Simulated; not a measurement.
# PbSe (Clausthalite, Fm-3m): zone-centre modes against carrier density, part 2 of 2

Aim: how far do free carriers move the optical modes of PbSe (Clausthalite, Fm-3m)?

DFT LDA, scalar-relativistic, plane waves, PAW; PAW set soft_1.

So far. Step 3 (Tight relaxation): The forces vanish by symmetry and the pressure is 0.000 GPa, within the tolerances set. The cell now holds 27.57 Å³/atom. Step 4 (Ground state of a member: no carriers): The forces vanish by symmetry. The relaxed cell has a = 6.042 Å (conventional setting).

### Step 5. Zone-centre modes of the member: no carriers

Phonons follow from the second derivative of the energy, found here by linear response.

The zone-centre modes follow for no carriers.

The input, input.yaml:

```yaml
crystal:
  lattice:
    - [0.0, 3.0209637457, 3.0209637457]
    - [3.0209637457, 0.0, 3.0209637457]
    - [3.0209637457, 3.0209637457, 0.0]
  atoms:
    - { symbol: Se, position: [0.5, 0.5, 0.5] }
    - { symbol: Pb, position: [0.0, 0.0, 0.0] }
kpoints:
  mp_grid: { grid: [30, 30, 30] }
hamiltonian:
  xc: lda
  pseudopotentials: { kind: paw, paw: { folder: soft_1 }, xc_functional: pbe }
scf:
  occupations: { method: fermi_dirac, width: 0.03 }
output:
  eigenvalues: true
phonons:
  method: dfpt
```

Run with:

```bash
$ dft run input.yaml --threads 4 --pin off --max-ram 16384MiB --backend cpu --events-out ev --progress --plain --runs-dir out
```

Numbers of over 12 decimals in the logs are rounded to 6 here.

The log of the run:

```text
[...]
Crystal: 2 atoms, lattice volume = 55.140 Å³
Basis set: ecut = 420 eV, 1067 PW (Γ), exchange–correlation on 60×60×60 points (8 copies of the dense FFT grid, shifted against one another)
Bands: 19, of which v1, the nominal top of the filled ones, is band 15 counted from 1 (14 counted from 0)
Symmetry: 48 space group operations
k-points: 1992 of 27000 (irreducible under 8 space group operations, time reversal used)
[...]
SCF iter   1: F=—  HF=-16988.548505 eV  |F-HF|=—  |Δ(HF+E_count)|=         —  Δρ=2.02e-2  dr2=3.40e-1  ethr=3.10e-3  ⟨swp⟩=6.8  Hψ=192304  notcnv=0
[...]
SCF iter   9: F=-16988.451621 eV  HF=-16988.451621 eV  |F-HF|=3.64e-12  |Δ(HF+E_count)|=  1.46e-11  Δρ=2.92e-8  dr2=1.88e-13  ethr=1.00e-12  ⟨swp⟩=5.3  Hψ=166263  notcnv=0
SCF 1 converged in 9 iterations: F = -16988.451621 eV  dr2 = 1.88e-13
[...]
DFPT response loops at Γ: preconditioner auto → Kerker (q_TF=auto, 2.465 Å⁻¹) (partly filled bands, converged f_vac=0.016); β = 1.00, the filter's whole step (`scf.mixing.beta` (0.50) is not read by the response loops under this deck's `scf.mixing.preconditioner`; to damp them name `kerker` or `kerker_dos`, under which they read `scf.mixing.beta`, and type it under 1.00, their step now; both keys bind the ground state too); Broyden in place of MSR1
SCF converged after 9 iterations
Free energy (F): -16988.451621 eV
[...]
Internal energy: -16988.451604 eV  (E = F + TS)
E sigma→0 (E₀):  -16988.451613 eV
Entropy (-TS):   -0.000017 eV (-0.009 meV/atom)
Fermi energy:    9.294154 eV
[...]
--- Band table (eV; the first three rows and the last of 1992) ---
  k-point 0: bands = [... 11 lower, 2.8684, 7.2207, 7.2207, 7.2207, 13.9441, 13.9441, 13.9441, 15.6829]
  k-point 1: bands = [... 11 lower, 2.8342, 7.2239, 7.2239, 7.2455, 13.8299, 13.8804, 13.8804, 15.6535]
  k-point 2: bands = [... 11 lower, 2.7348, 7.2335, 7.2335, 7.3168, 13.5359, 13.7056, 13.7056, 15.5821]
  k-point 1991: bands = [... 11 lower, 0.9820, 4.6259, 4.8129, 8.3531, 11.0706, 14.0220, 14.2794, 16.7287]
--- Phonons (Γ-DFPT): 2 representative perturbations + reference, on 1992 of 27000 k-points (Σ response iterations 7) ---
  k mesh reduced under 8 symmetry operations, with k and −k counted as one. Each operation leaves every solved perturbation unchanged. A smaller set is not used because it would not reduce the number of displacements times k-points to solve
  ASR residual: 3.329e-5 → 0.000e0 eV/Å²; symmetrization residual: 2.142e-5 eV/Å²
  ASR residual per site (eV/Å²): 3.33e-5 5.70e-6
  Γ frequencies (cm⁻¹): 0.00 0.00 0.00 54.79 54.79 54.79
  non-analytic LO–TO correction: not included (Born effective charges unavailable; polar crystals: no LO–TO splitting at Γ)
```

Wall time 2.7 min (4 threads of Arm Neoverse V1, shared host); peak memory 5.3 GiB.

This step gave:

```
sum-rule residual before enforcement                    : 3.33e-5 eV/Å²
point group                                             : m-3m
highest optical mode at the zone centre (no LO-TO term) : 54.79 cm⁻¹
lowest optical zone-centre mode                         : 54.79 cm⁻¹
```

Without the LO-TO term. Patterns of degenerate modes are one choice out of their space. The modes at Γ (shares of kinetic energy by element, %):

| mode | frequency (cm⁻¹) | symmetry | Se % | Pb % |
| --- | --- | --- | --- | --- |
| 1 | 0.0 | acoustic | 28 | 72 |
| 2 | 0.0 | acoustic | 28 | 72 |
| 3 | 0.0 | acoustic | 28 | 72 |
| 4 | 54.8 | T1u | 72 | 28 |
| 5 | 54.8 | T1u | 72 | 28 |
| 6 | 54.8 | T1u | 72 | 28 |

Displacements in mode 6 (54.8 cm⁻¹), the largest set to 1:
```
Se1  0.00  0.01  1.00
Pb2  0.00  0.00 -0.38
```

The optical mode without the LO-TO term lies at 54.8 cm⁻¹.

### Step 6. Ground state of a member: 15 × 10²⁰ holes per cm³

The cell of the neutral crystal is kept with 15 × 10²⁰ holes per cm³, balanced by a uniform background. The bands are sampled on 30×30×30 points with Fermi-Dirac filling of 0.03 eV.

input.yaml, as its differences from that of step 5:

```diff
@@ -8,2 +8,3 @@
     - { symbol: Pb, position: [0.0, 0.0, 0.0] }
+total_charge: 0.08271
 kpoints:
@@ -16,4 +17,4 @@
 output:
+  forces: true
+  stress: true
   eigenvalues: true
-phonons:
-  method: dfpt
```

The log of the run:

```text
[...]
Crystal: 2 atoms, lattice volume = 55.140 Å³
Basis set: ecut = 420 eV, 1067 PW (Γ)
Bands: 19, of which v1, the nominal top of the filled ones, is band 15 counted from 1 (14 counted from 0)
Symmetry: 48 space group operations
[...]
k-points: 752 of 27000
[...]
--- Band table (eV; the first three rows and the last of 752) ---
  k-point 0: bands = [... 11 lower, 2.8615, 7.2107, 7.2107, 7.2107, 13.9580, 13.9580, 13.9580, 15.7107]
  k-point 1: bands = [... 11 lower, 2.8274, 7.2139, 7.2139, 7.2356, 13.8443, 13.8944, 13.8944, 15.6828]
  k-point 2: bands = [... 11 lower, 2.7284, 7.2236, 7.2236, 7.3071, 13.5517, 13.7198, 13.7198, 15.6141]
  k-point 751: bands = [... 11 lower, 0.9895, 4.6344, 4.8204, 8.3409, 11.0874, 14.0344, 14.2877, 16.7483]
[key lines of the parts left out:]
SCF converged after 8 iterations
Free energy (F): -16989.184023 eV
Fermi energy:    8.740162 eV
P = ⅓ Tr σ = -0.4151 GPa (-4.151 kbar)
```

Elapsed: 11 s, on 4 threads; peak memory 0.83 GiB; 43 s of CPU time.

The forces vanish by symmetry.

### Step 7. Zone-centre modes of the member: 15 × 10²⁰ holes per cm³

The zone-centre modes follow for 15 × 10²⁰ holes per cm³.

input.yaml, as its differences from that of step 6:

```diff
@@ -17,4 +17,4 @@
 output:
-  forces: true
-  stress: true
   eigenvalues: true
+phonons:
+  method: dfpt
```

The log of the run:

```text
[...]
Crystal: 2 atoms, lattice volume = 55.140 Å³
Basis set: ecut = 420 eV, 1067 PW (Γ), exchange–correlation on 60×60×60 points (8 copies of the dense FFT grid, shifted against one another)
Bands: 19, of which v1, the nominal top of the filled ones, is band 15 counted from 1 (14 counted from 0)
Symmetry: 48 space group operations
k-points: 1992 of 27000 (irreducible under 8 space group operations, time reversal used)
[...]
k-point 1: bands = [... 11 lower, 2.8274, 7.2140, 7.2140, 7.2357, 13.8444, 13.8944, 13.8944, 15.6828]
  k-point 2: bands = [... 11 lower, 2.7284, 7.2236, 7.2236, 7.3071, 13.5517, 13.7198, 13.7198, 15.6141]
  k-point 1991: bands = [... 11 lower, 0.9895, 4.6345, 4.8204, 8.3409, 11.0874, 14.0344, 14.2877, 16.7483]
[...]
ASR residual: 2.673e-5 → 0.000e0 eV/Å²; symmetrization residual: 1.946e-5 eV/Å²
  ASR residual per site (eV/Å²): 8.75e-6 2.67e-5
  Γ frequencies (cm⁻¹): 0.00 0.00 0.00 62.19 62.19 62.19
[...]
[key lines of the parts left out:]
SCF converged after 11 iterations
Free energy (F): -16989.184024 eV
Fermi energy:    8.740214 eV
```

It took 2.8 min on 4 threads; peak memory 5.3 GiB; 11 min of CPU time.

This step gave:

```
sum-rule residual before enforcement                    : 2.67e-5 eV/Å²
highest optical mode at the zone centre (no LO-TO term) : 62.19 cm⁻¹
lowest optical zone-centre mode                         : 62.19 cm⁻¹
```

Without the LO-TO term. Patterns of degenerate modes are one choice out of their space. Modes at Γ, with each element's share of the kinetic energy:

| mode | frequency (cm⁻¹) | symmetry | Se % | Pb % |
| --- | --- | --- | --- | --- |
| 1 | 0.0 | acoustic | 28 | 72 |
| 2 | 0.0 | acoustic | 28 | 72 |
| 3 | 0.0 | acoustic | 28 | 72 |
| 4 | 62.2 | T1u | 72 | 28 |
| 5 | 62.2 | T1u | 72 | 28 |
| 6 | 62.2 | T1u | 72 | 28 |

The optical mode without the LO-TO term lies at 62.2 cm⁻¹.

For the highest optical mode at the zone centre (no LO-TO term), step 5 gave 54.8 cm⁻¹; this run, with carriers -15 × 10²⁰ cm⁻³, gives 62.2 cm⁻¹ (+14 %).

### Step 8. A check on a coarser mesh: 2 × 10²⁰ holes per cm³

To see what the mesh is worth, the run for 2 × 10²⁰ holes per cm³ is repeated on 24×24×24 points.

input.yaml, as its differences from that of step 7:

```diff
@@ -8,5 +8,5 @@
     - { symbol: Pb, position: [0.0, 0.0, 0.0] }
-total_charge: 0.08271
+total_charge: 0.011028
 kpoints:
-  mp_grid: { grid: [30, 30, 30] }
+  mp_grid: { grid: [24, 24, 24] }
 hamiltonian:
```

The log of the run:

```text
[...]
Crystal: 2 atoms, lattice volume = 55.140 Å³
Basis set: ecut = 420 eV, 1067 PW (Γ), exchange–correlation on 60×60×60 points (8 copies of the dense FFT grid, shifted against one another)
Bands: 19, of which v1, the nominal top of the filled ones, is band 15 counted from 1 (14 counted from 0)
Symmetry: 48 space group operations
k-points: 1063 of 13824 (irreducible under 8 space group operations, time reversal used)
[...]
k-point 1: bands = [... 11 lower, 2.8143, 7.2250, 7.2250, 7.2585, 13.7716, 13.8476, 13.8476, 15.6424]
  k-point 2: bands = [... 11 lower, 2.6624, 7.2400, 7.2400, 7.3667, 13.3511, 13.5890, 13.5890, 15.5462]
  k-point 1062: bands = [... 11 lower, 0.9765, 4.7195, 4.7195, 8.4054, 11.0102, 14.1534, 14.1534, 16.9967]
[...]
ASR residual: 8.675e-6 → 0.000e0 eV/Å²; symmetrization residual: 1.216e-5 eV/Å²
  ASR residual per site (eV/Å²): 4.96e-6 8.67e-6
  Γ frequencies (cm⁻¹): 0.00 0.00 0.00 58.17 58.17 58.17
[...]
[key lines of the parts left out:]
SCF converged after 9 iterations
Free energy (F): -16988.551604 eV
Fermi energy:    8.978536 eV
```

Elapsed: 86 s, on 4 threads; peak memory 3 GiB; 5.3 min of CPU time.

This step gave:

```
sum-rule residual before enforcement                    : 8.67e-6 eV/Å²
highest optical mode at the zone centre (no LO-TO term) : 58.17 cm⁻¹
lowest optical zone-centre mode                         : 58.17 cm⁻¹
```

The highest mode comes at 58.2 cm⁻¹, against 58.1 cm⁻¹ on 30×30×30 points.

### Step 9. A check on a coarser mesh: 10 × 10²⁰ holes per cm³

To see what the mesh is worth, the run for 10 × 10²⁰ holes per cm³ is repeated on 24×24×24 points.

input.yaml, as its differences from that of step 8:

```diff
@@ -8,3 +8,3 @@
     - { symbol: Pb, position: [0.0, 0.0, 0.0] }
-total_charge: 0.011028
+total_charge: 0.05514
 kpoints:
```

The log of the run:

```text
[...]
Crystal: 2 atoms, lattice volume = 55.140 Å³
Basis set: ecut = 420 eV, 1067 PW (Γ), exchange–correlation on 60×60×60 points (8 copies of the dense FFT grid, shifted against one another)
Bands: 19, of which v1, the nominal top of the filled ones, is band 15 counted from 1 (14 counted from 0)
Symmetry: 48 space group operations
k-points: 1063 of 13824 (irreducible under 8 space group operations, time reversal used)
[...]
k-point 1: bands = [... 11 lower, 2.8107, 7.2198, 7.2198, 7.2533, 13.7794, 13.8551, 13.8551, 15.6584]
  k-point 2: bands = [... 11 lower, 2.6591, 7.2348, 7.2348, 7.3617, 13.3599, 13.5966, 13.5966, 15.5639]
  k-point 1062: bands = [... 11 lower, 0.9804, 4.7238, 4.7238, 8.3986, 11.0195, 14.1589, 14.1589, 17.0078]
[...]
ASR residual: 2.155e-5 → 0.000e0 eV/Å²; symmetrization residual: 1.287e-5 eV/Å²
  ASR residual per site (eV/Å²): 2.16e-5 6.54e-6
  Γ frequencies (cm⁻¹): 0.00 0.00 0.00 61.18 61.18 61.18
[...]
[key lines of the parts left out:]
SCF converged after 11 iterations
Free energy (F): -16988.942356 eV
Fermi energy:    8.793884 eV
```

The job ended after 90 s (4 threads; peak memory 3 GiB).

This step gave:

```yaml
sum_rule_residual_before_enforcement: 2.16e-5 eV/Å²
highest_optical_mode_at_the_zone_centre_no_lo_to_term: 61.18 cm⁻¹
lowest_optical_zone_centre_mode: 61.18 cm⁻¹
```

The highest mode comes at 61.2 cm⁻¹, against 61.2 cm⁻¹ on 30×30×30 points.

### Step 10. All members side by side

The members are set side by side, also those not shown above.

Electrons count positive and holes negative; without the LO-TO term; modes are tracked from the neutral crystal by their patterns, and those within 0.3 cm⁻¹ of each other stand once; the cell of the neutral crystal is kept and the atoms are relaxed where symmetry leaves them free; all runs use 30×30×30 k points and Fermi-Dirac smearing of 0.03 eV. Optical modes along the series:

| carriers (10²⁰ cm⁻³) | mode 4 T1u (cm⁻¹) |
| --- | --- |
| -15 | 62.19 |
| -10 | 61.21 |
| -6 | 60.08 |
| -4 | 59.25 |
| -2 | 58.12 |
| -1 | 57.19 |
| 0 | 54.79 |

### Step 11. What came out

- members: 7
- mode: mode 4 T1u
- its frequency without carriers: 54.79 cm⁻¹
- its frequency at -15 × 10²⁰ cm⁻³: 62.19 cm⁻¹

**Reading.** At 15 × 10²⁰ holes per cm³ the optical mode has moved by +7.40 cm⁻¹ from 54.79 cm⁻¹. At 2 and 10 × 10²⁰ cm⁻³ the coarser mesh moves the optical modes by up to 0.05 cm⁻¹, a measure of the error left by the mesh there. The response is adiabatic: the carriers follow the ions at once. Where they cannot, as for a zone-centre mode faster than their scattering, measured shifts differ, and line shapes are not given here. The background stands for dopants without their size, scattering or local bonds, and the cell is that of the neutral crystal, although carriers also change the volume at rest, which would shift the modes as well. With a gap of only 0.06 eV at this level, the filling puts some electrons and holes into the neutral crystal too. In a polar crystal the carriers also screen the field of the longitudinal modes, often the largest effect; only modes without that field are treated here. These are harmonic frequencies of a static lattice, with warm electrons: anharmonic shifts, linewidths and thermal expansion are left out. Spin-orbit coupling is left out, which can matter for the heavy elements here. The PAW files were made for PBE; the program adapts parts of them to the functional of the run, but their partial waves stay those of PBE, an approximation that was not tested in this session. Only the zone centre was solved, so an instability at another wavevector cannot show here.

[Logs are printed without paths, hosts, clocks, repeated set-up lines and the standing remarks that a program may print on its own settings, such as how far it seeks lower states.]

[Hosts, paths, dates, database ids (printed as entryN), source tags and the programs' standing remarks are cut or masked in the printed files.]
